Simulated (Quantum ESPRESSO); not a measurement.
# SiC (Moissanite 3C): heat capacity C_V against temperature, fitted and tested on a withheld row

System: SiC (Moissanite 3C), 1 Si and 1 C in the cell, space group F-43m. Cell as run: a = 3.097, b = 3.097, c = 3.097 Å, angles 60.0, 60.0, 60.0°, 2 atoms. From the study “SiC (Moissanite 3C): from the cell to the phonon bands”.

Method: DFT PBE, scalar-relativistic, plane waves, PseudoDojo norm-conserving pseudopotentials (Quantum ESPRESSO 7.5). Settings shared by all rows: cutoff 90 Ry, 12×12×12 k-mesh, fixed occupations, 4×4×4 q-mesh, acoustic sum rule “crystal”, DOS mesh 18×18×18. These are harmonic frequencies at zero temperature: anharmonic shifts and linewidths and thermal expansion are left out.

Harmonic thermodynamic functions per atom, summed over the density of states scaled to three modes an atom; melting is ignored.

The table, with one value held back:

```csv
temperature (K),heat capacity C_V (J/mol-atom/K)
0,0.00
50,0.26
100,2.27
200,8.45
300,13.75
400,17.29
500,19.51
600,20.94
700,21.89
800,22.55
900,?
1000,23.36
```

**Question.** Choose a law, fit it, and give the withheld heat capacity C_V (temperature = 900 K).

**Law.** At high temperature the harmonic heat capacity approaches 3R as C_V = 3R (1 − Θ²/20T²), a straight line in 1/T², with Θ the second-moment Debye temperature. Only rows above 0.85 × 3R are used. In symbols, C_V = c0 + c1 (10⁴/T²), with heat capacity C_V in J/mol-atom/K.

**Fit.** Least squares on 3 rows: the means are 0.0153443 for 10⁴/T² and 22.6 for the value; the sums about the means are Sxx = 5.4281e-5 and Sxy = -0.00767093. So c1 = Sxy/Sxx = -141.318 and c0 = 22.6 − c1 × 0.0153443 = 24.7684.

```csv
temperature (K),10⁴/T²,computed,fit,computed − fit
700,0.020408,21.89,21.884,0.006
800,0.015625,22.55,22.560,-0.010
1000,0.01,23.36,23.355,0.005
```

The intercept, 24.77, stands against 3R = 24.94 J/(mol K). From the slope, Θ = √(−20 × 10⁴ c1 / c0) = 1070 K. The 1/T⁴ term that the line leaves out flattens the slope, so this Θ is somewhat low.

**Prediction.** At temperature = 900 K, 10⁴/T² = 0.012346, so the law predicts 23.024 J/mol-atom/K. The computed value is 23.02 J/mol-atom/K, within one unit of its last digit of the prediction. The row lies between fitted rows, so this is an interpolation.

Measured cost of this study's runs, whether or not they are used above (PBE, SiC, 2 atoms, k-mesh 12×12×12, cutoff 90 Ry), on shared hosts:

| program | run | q-mesh | hardware | wall time |
| --- | --- | --- | --- | --- |
| Quantum ESPRESSO's pw.x | SCF | – | 4 MPI ranks of Arm Neoverse V1 | 9.1 s |
| Quantum ESPRESSO's ph.x | phonons by linear response | 4×4×4 | 4 MPI ranks of Arm Neoverse V1 | 46 min |
| Quantum ESPRESSO's matdyn.x | phonon density of states | 4×4×4 | 1 thread of Arm Neoverse V1 | 12 s |

Each time is that of one step. Some steps read the files of earlier runs, which need not all be listed here.

[Host names and launcher messages were left out of these logs when they were recorded.]

[Logs are printed without paths, hosts, clocks, repeated set-up lines and the standing remarks that a program may print on its own settings, such as how far it seeks lower states.]

[Hosts, paths, dates, database ids (printed as entryN), source tags and the programs' standing remarks are cut or masked in the printed files.]
